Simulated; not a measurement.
# Charge state 0 of V_O-C_P in YPO4 (I4_1/amd), part 2 of 2

Aim: the structure, spin and electronic states of V_O-C_P in YPO4 (I4_1/amd) with charge 0. The model is a cell of 48 host atoms with 1 site emptied and C put on another atom's site.

Plane-wave PAW DFT, PBEsol; relaxation and single points of a defect supercell.

So far: The starting structure; Geometry, PBEsol.

## 3. Levels and charges at this geometry

Level of this step: plane-wave PAW DFT, PBEsol; single point of a neutral defect supercell on the structure relaxed with PBEsol.

This run also reports how far each state near the gap is spread, and the spin density at the nuclei.

Input file q0_M1.point/input.yaml:

```yaml
crystal:
  checkpoint: "../q0_M1.relax.run"
  host: checkpoint
basis:
  ecutwfc: 420
  xc_grid: 2
hamiltonian:
  xc: pbesol
kpoints:
  mp_grid: { grid: [1, 1, 1] }
magnetization:
  spin_polarized: true
  initial_magnetization: 1
  spin_locking: { lock_magnetization: hard }
scf:
  occupations: { method: fixed }
  max_iter: 60
output:
  forces: true
  eigenvalues: true
  charged_corrections:
    epsilon: [3.21, 3.21, 3.63]
    static_epsilon: [8.66, 8.66, 9.87]
    defect_position: [0.791602, 0.378926, 0.208398]
  eigenstates: { localisation: true }
  populations: true
  efg: {}
  band_densities: [{ bands: [v1, v1] }, { bands: [c1, c1] }]
  write_density: true
  write_potential: true
  volumetric_format: npy
  elf: true
checkpoint:
  read: "../q0_M1.relax.run"
  write: "../q0_M1.point.run"
  compress: false
  write_wavefunctions: false
  write_every: 100000
```

Started as:

```sh
dft run input.yaml --threads 2 --pin off --max-ram 3768MiB --backend cpu --events-out ev --progress --plain --runs-dir out
```

Numbers of over 12 decimals in the logs are rounded to 6 here.

The log of the run:

```text
[...]
crystal.checkpoint: the structure is that of <dir>, a `relax` run, at its step 13: its result, under pbesol at a charge of 0 e; 47 atoms read, 0 with a starting moment; crystal.structure_sha256 for this input is
Y: output.efg is read without spin–orbit coupling, which moves field gradients at and beside such atoms by some per cent and up to a factor of two; PAW files take it under magnetization.noncollinear and magnetization.spin_orbit
[...]
Crystal: 47 atoms, lattice volume = 570.072 Å³
Basis set: ecut = 420 eV, 11153 PW (Γ), exchange–correlation on 128×128×144 points (8 copies of the dense FFT grid, shifted against one another)
Bands: 204, of which v1, the nominal top of the filled ones, is band 157 counted from 1 (156 counted from 0)
Symmetry: 1 space group operations
[...]
k-points: 1
[...]
Starting moments: Σ|m| = 1 μB on 47 of 47 sites; this step starts from the density that it was given
[...]
SCF iter   1: F=—  HF=-53235.684287 eV  |F-HF|=—  |Δ(HF+E_count)|=         —  Δρ=8.06e-7 (↑8.03e-7 ↓8.06e-7)  dr2=1.44e-8  dr2_m=1.49e-11  M=1.000 μB ∫|m|=1.038 μB  β_m=0.30  ethr=1.46e-11  ⟨swp⟩=3.5  Hψ=995  notcnv=0
[...]
SCF iter   2: F=-53235.684287 eV  HF=-53235.684287 eV  |F-HF|=1.94e-9  |Δ(HF+E_count)|=  1.96e-10  Δρ=4.13e-7 (↑4.13e-7 ↓4.13e-7)  dr2=5.13e-9  dr2_m=8.39e-12  M=1.000 μB ∫|m|=1.038 μB  ethr=4.61e-12  ⟨swp⟩=8.0  Hψ=2141  notcnv=0
SCF 1 converged in 2 iterations: F = -53235.684287 eV  dr2 = 5.13e-9
[...]
SCF converged after 2 iterations
Magnetization: 1.0000 μB (157.0000 up, 156.0000 down)
Absolute magnetization: 1.0396 μB (∫|ρ↑−ρ↓|, with the PAW one-centre terms)
[...]
Per-site moments (μB) at R_I (Å): [(0.00271956, 0.947328), (0.00121312, 0.945748), (0.071161, 0.949649), [... 44 left out ...]
Free energy (F): -53235.684287 eV
[...]
Internal energy: -53235.684287 eV  (E = F + TS)
E sigma→0 (E₀):  -53235.684287 eV
Fermi energy:    10.476013 (↑ 10.476013, ↓ 6.419722) eV
[...]
--- Forces (eV/Å), atoms counted from 1 ---
  atom   1  Y     -0.00264969    -0.00017097     0.00201749
  atom   2  Y      0.00139374    -0.00031549     0.00099436
  atom   3  Y      0.00158631     0.00027435    -0.00164838
  [... 3 atoms left out ...]
  atom   7  Y     -0.00765651     0.00038115    -0.00420825
  [... 4 atoms left out ...]
  atom  12  C     -0.00765474     0.00229284    -0.00293827
  [... 6 atoms left out ...]
  atom  19  O      0.00059343     0.00105764    -0.00530465
  atom  20  O      0.00155723    -0.00200506     0.00143253
  [... 6 atoms left out ...]
  atom  27  O      0.00613966    -0.00072554     0.00693211
  [... 2 atoms left out ...]
  atom  30  O      0.00293744     0.00341323     0.00009115
  atom  31  O      0.00021660    -0.00116039    -0.00624340
  [... 4 atoms left out ...]
  atom  36  O     -0.00162675     0.00047307    -0.00307605
  [... 6 atoms left out ...]
  atom  43  O     -0.00175055    -0.00090845    -0.00260863
  [... 4 atoms left out ...]
  max |Σ_I F_I| component: 1.72e-5 eV/Å
--- PAW observables at the nuclei: V_zz in 10²¹ V/m², potentials from the cell's mean, atoms counted from 1 ---
  [... 4 lines on atoms farther from the defect left out ...]
  atom   3  Y  V_zz =    -6.171771   η = 0.9555   by run symmetry: allowed
            electrostatic potential = -5714.145523 V   contact ρ = 443145.961316 e/Å³   contact ρ_s (e/Å³): all electrons +3.075839, valence +3.079458
  [... 6 lines on atoms farther from the defect left out ...]
  atom   7  Y  V_zz =    +4.748797   η = 0.0416   by run symmetry: allowed
[...]
atom  12  C  V_zz =    +1.800717   η = 0.0421   by run symmetry: allowed
[...]
atom  19  O  V_zz =    +8.698048   η = 0.1251   by run symmetry: allowed
[...]
atom  20  O  V_zz =    +8.413070   η = 0.1641   by run symmetry: allowed
[...]
atom  27  O  V_zz =   +12.968242   η = 0.9071   by run symmetry: allowed
[...]
atom  30  O  V_zz =    +8.412666   η = 0.1640   by run symmetry: allowed
[...]
atom  31  O  V_zz =    +8.696970   η = 0.1249   by run symmetry: allowed
[...]
atom  36  O  V_zz =   +12.368003   η = 0.6150   by run symmetry: allowed
[...]
atom  43  O  V_zz =   +12.366648   η = 0.6154   by run symmetry: allowed
[...]
--- Band table (eV) ---
[...]
--- Löwdin populations: 47 sites ---
  site symbol       q [e]    m [muB]
     0      Y      9.8031     0.0144
     1      Y      9.7927     0.0082
     2      Y      9.9349     0.3519
  [... 3 atoms left out ...]
     6      Y      9.9121     0.3306
  [... 4 atoms left out ...]
    11      C      3.3324     0.0670
  [... 6 atoms left out ...]
    18      O      6.7229     0.0028
    19      O      6.7199     0.0012
  [... 6 atoms left out ...]
    26      O      6.4545     0.0136
  [... 2 atoms left out ...]
    29      O      6.7200     0.0012
    30      O      6.7229     0.0028
  [... 4 atoms left out ...]
    35      O      6.4537     0.0195
  [... 6 atoms left out ...]
    42      O      6.4536     0.0195
  [... 4 atoms left out ...]
  spilling = 0.010776 (of n_electrons = 313.000000)
--- Band densities, each state counted as filled ---
  window                                       electrons  max residual (eV)  cut levels
  bands: [v1, v1]                    1.000000 + 1.000000             3.7e-5           0
  bands: [c1, c1]                    1.000000 + 1.000000             2.7e-4           0
```

It took 20 s on 2 threads of Arm Neoverse V2, shared host; peak memory 0.99 GiB.

States next to the filling edge at the first k-point, on the run's own zero (eigenstates.tsv). The participation number counts the atoms that a state is spread over, of 47; bands count from 0.

```tsv
spin	band	energy (eV)	occupation	participation	largest share on	share
down	150	5.864	1.00	16.0	O47	0.10
down	151	5.875	1.00	15.9	O23	0.10
down	152	5.883	1.00	13.3	O44	0.15
down	153	5.907	1.00	11.8	O35	0.15
down	154	6.231	1.00	18.7	O27	0.10
down	155	6.420	1.00	8.8	O27	0.22
down	156	11.440	0.00	10.9	C12	0.20
down	157	12.058	0.00	16.8	C12	0.14
down	158	12.426	0.00	8.4	Y7	0.28
down	159	12.487	0.00	7.5	Y6	0.25
down	160	12.541	0.00	7.3	Y1	0.35
up	151	5.872	1.00	15.9	O23	0.10
up	152	5.878	1.00	13.0	O44	0.16
up	153	5.899	1.00	12.0	O35	0.15
up	154	6.222	1.00	17.5	O27	0.11
up	155	6.407	1.00	9.6	O27	0.21
up	156	10.476	1.00	7.4	Y3	0.26
up	157	11.806	0.00	8.1	C12	0.29
up	158	12.243	0.00	7.7	Y7	0.25
up	159	12.474	0.00	7.7	Y6	0.25
up	160	12.504	0.00	9.6	Y1	0.24
up	161	12.517	0.00	33.5	Y7	0.10
```

Under PBEsol at the zone centre alone, the highest filled state is spin up, spread over 7 of 47 atoms, and the lowest empty one, 0.96 eV above it, is spin down, spread over 11 of 47 atoms.

Valence electrons by atom (Löwdin), nearest atoms first, with the excess over far atoms of the same element, which can also hold differences between inequivalent host sites (the log counts sites from 0):

```tsv
atom	distance from the centre (Å)	electrons	excess
C12	1.23	3.332	-
O27	1.70	6.455	-0.271
O43	1.92	6.454	-0.271
O36	1.92	6.454	-0.271
Y7	2.51	9.912	0.104
O30	3.05	6.720	-0.005
O20	3.06	6.720	-0.005
Y3	3.07	9.935	0.126
```

The largest moments in the atoms' spheres: Y3 0.07, Y7 0.07, O43 0.01, O36 0.01, C12 0.01, O27 0.01 μB.

Isotropic hyperfine couplings from the contact spin densities (Fermi contact term with core polarisation, no dipolar part), the largest:

```tsv
atom	isotope	distance from the centre (Å)	contact spin density (e/Å³)	A (MHz)
Y3	89Y	3.07	3.08	-100.2
P14	31P	4.48	0.368	98.7
Y7	89Y	2.51	1.69	-54.9
P10	31P	5.52	0.197	53.0
O25	17O	5.15	0.318	-28.5
P16	31P	3.47	0.0827	22.2
O33	17O	3.47	0.238	-21.4
O43	17O	1.92	0.200	-17.9
O36	17O	1.92	0.200	-17.9
O46	17O	4.16	0.181	-16.2
```

Spin density in the bc plane at fractional x = 0.792, through the centre, with atoms of Y and P and O within 0.45 Å of it.

Ten even steps from '_' (-0.09 × 1e-2 e/Å³) to '@' (3.59 × 1e-2 e/Å³), each cell a mean:
```
____________________________::..____________________
____________________________________________________
____________________________________________________
____________________________________________________
____________________________________________________
____________________________________________________
____________________________________________________
____________________________________________________
____________________________________________________
____________________________________________________
____________________________________________________
__..______......____________________________________
________....::::....________________________________
________..::------::..____..::______________________
________..--==++++==--..____----____________________
________..--++####**==--..____..____________________
____....__..==##%%%%**==--..________________________
____......__::++%%@@%%**==::..______________________
______......__::**@@@@##==::....______________....__
________..::..__::##@@##++::....____________________
____________..____::++++--::..______________________
____________________......__________________________
____________________________________________________
__________________________::--..____________________
```
Columns run along b (9.1 Å), rows up along c (9.7 Å). Atoms in or near the plane, at fractional coordinates: Y at (0.75, 0.75), P at (0.75, 0.25), O at (0.01, 0.49), O at (0.58, 0.42), O at (0.12, 0.88), O at (0.92, 0.26).

Valence density in the bc plane at fractional x = 0.792, through the centre, with atoms of Y and P and O within 0.45 Å of it. It is the smooth field of the valence electrons, not physical close to the nuclei.

Values in e/Å³, 13 rows by 16 columns, each cell a mean:
```
0.8 2.4 1.1 0.1 0.0 0.0 0.0 0.1 0.7 0.7 0.2 0.0 0.0 0.0 0.0 0.1
0.6 4.1 5.1 1.1 0.1 0.1 0.1 0.1 0.1 0.2 0.3 0.2 0.1 0.1 0.1 0.1
0.1 0.6 1.5 0.9 0.2 0.2 0.2 0.3 0.2 0.2 1.2 2.3 1.3 0.2 0.1 0.1
0.1 0.1 0.1 0.2 0.4 1.0 1.0 0.4 0.2 0.2 0.8 2.8 3.2 1.1 0.1 0.1
0.1 0.0 0.1 0.1 0.2 1.0 2.0 1.1 0.2 0.1 0.1 0.5 1.2 0.8 0.3 0.2
1.8 0.3 0.1 0.1 0.1 0.2 0.5 0.6 0.2 0.1 0.1 0.1 0.1 0.1 0.4 1.7
4.0 1.6 0.2 0.0 0.0 0.0 0.1 0.4 1.1 0.8 0.1 0.0 0.0 0.0 0.2 1.4
0.6 0.7 0.2 0.0 0.0 0.0 0.0 0.3 2.5 4.5 1.3 0.2 0.1 0.0 0.0 0.1
0.1 0.2 0.1 0.1 0.0 0.0 0.0 0.1 0.4 1.7 1.6 0.6 0.3 0.5 0.5 0.1
0.2 0.1 0.3 0.3 0.1 0.1 0.0 0.0 0.0 0.2 0.5 0.5 0.5 1.5 3.4 1.6
0.4 0.1 0.3 0.9 0.7 0.3 0.1 0.1 0.0 0.0 0.2 0.6 0.7 0.7 1.6 1.8
0.2 0.1 0.1 0.4 0.8 0.4 0.2 0.2 0.2 0.1 0.0 0.2 0.5 0.4 0.2 0.2
0.2 0.2 0.1 0.0 0.1 0.1 0.1 0.4 0.9 0.4 0.1 0.0 0.1 0.1 0.1 0.1
```
Columns run along b (9.1 Å), rows up along c (9.7 Å). Atoms in or near the plane, at fractional coordinates: Y at (0.75, 0.75), P at (0.75, 0.25), O at (0.01, 0.49), O at (0.58, 0.42), O at (0.12, 0.88), O at (0.92, 0.26).

Electrostatic potential energy in the bc plane at fractional x = 0.792, through the centre, with atoms of Y and P and O within 0.45 Å of it. With pseudopotentials it is smooth inside the atoms' cores, unlike the true potential.

Ten even steps from '0' (-38 eV) to '9' (14 eV), each cell a mean:
```
97789999999998789999999999
84127999999999989999999999
95002799999999988888999999
98411599999999986556899999
99875788889999975101479999
99998887667899985100048999
99999986434689987300016899
99999987410268998731015899
99999998620147899875446889
89999999864347899998878887
36999999987667899999999973
02799999999888899999999983
32599999999985579999999997
87899999999994115999999999
88899999999997202799999999
88889999999999743678999999
98888999999999987313686689
98888899999999997200153137
99988889999999998500025214
89999778999999999852026756
99999877998999999987667889
99999999999999999999888999
99999999999999999999999999
99999999999997799999999999
```
Columns run along b (9.1 Å; values clipped at the 3rd and 97th percentile), rows up along c (9.7 Å). Atoms in or near the plane, at fractional coordinates: Y at (0.75, 0.75), P at (0.75, 0.25), O at (0.01, 0.49), O at (0.58, 0.42), O at (0.12, 0.88), O at (0.92, 0.26).

From the caveats of place-levels on the PBEsol run of this state at the zone centre alone, each cut to its opening words:

- charge 0 (1 μB): its only k-point is the zone centre, where a defect's energies can be off by tenths of an eV or more
- charge 0 (1 μB): its displacements don't fall off away from the defect: farther atoms stand 0.027 Å off the host's places
- charge 0 (1 μB): flagged: stability check not made

## 4. Results

```yaml
charge: 0
total_moment: 1.00 μB, locked in the input
energy_gained_in_the_first_finished_relaxation_of_this_state_as_set_up: 3.92 eV, from the randomly displaced start
largest_displacement_from_the_ideal_sites: 0.45 Å
atoms_nearest_to_the_centre: C 1.23, O 1.70, O 1.92, O 1.92, Y 2.51, O 3.05, O 3.06, Y 3.07 Å
highest_filled_state_at_the_first_k_point: spin up, spread over 7 of 47 atoms
lowest_empty_state_at_the_first_k_point: 0.96 eV above it, spin down, spread over 11 of 47 atoms
largest_contact_hyperfine_coupling: -100 MHz (89Y, Y3)
```

What this shows: At charge 0 the cell relaxes by 3.92 eV from its start (a figure that depends in part on that start) in its first finished relaxation; after the last one (PBEsol) atoms stand up to 0.45 Å from the ideal sites; at the first k-point the highest filled state is spread over 7 of 47 atoms and the lowest empty one lies 0.96 eV above it. place-levels (PBEsol) holds charge 0 at 1 μB, and puts (+1/0) at 4.12 eV and (0/−1) at 4.26 eV above the valence top, with a gap of 6.08 eV. The energy fell by 3.923 eV from the randomly displaced start; against the sites as typed, C12 ends farthest off, by 0.45 Å, once the mean shift is taken out. Limits: sampling at the zone centre alone can move energies of charged and open-shell states by tenths of an eV or more in cells of this size; PBEsol makes the gap too small and tends to spread out bound carriers.

[Logs are printed without paths, hosts, clocks, repeated set-up lines and the standing remarks that a program may print on its own settings, such as how far it seeks lower states.]

[Hosts, paths, dates, database ids (printed as entryN), source tags and the programs' standing remarks are cut or masked in the printed files.]

[A defect's name tells the site on which it was built; relaxed atoms can leave that site.]

[For some hosts the program warned that the k-mesh of the response run may be too coarse for force constants and the static dielectric constant; such warnings are not shown here.]
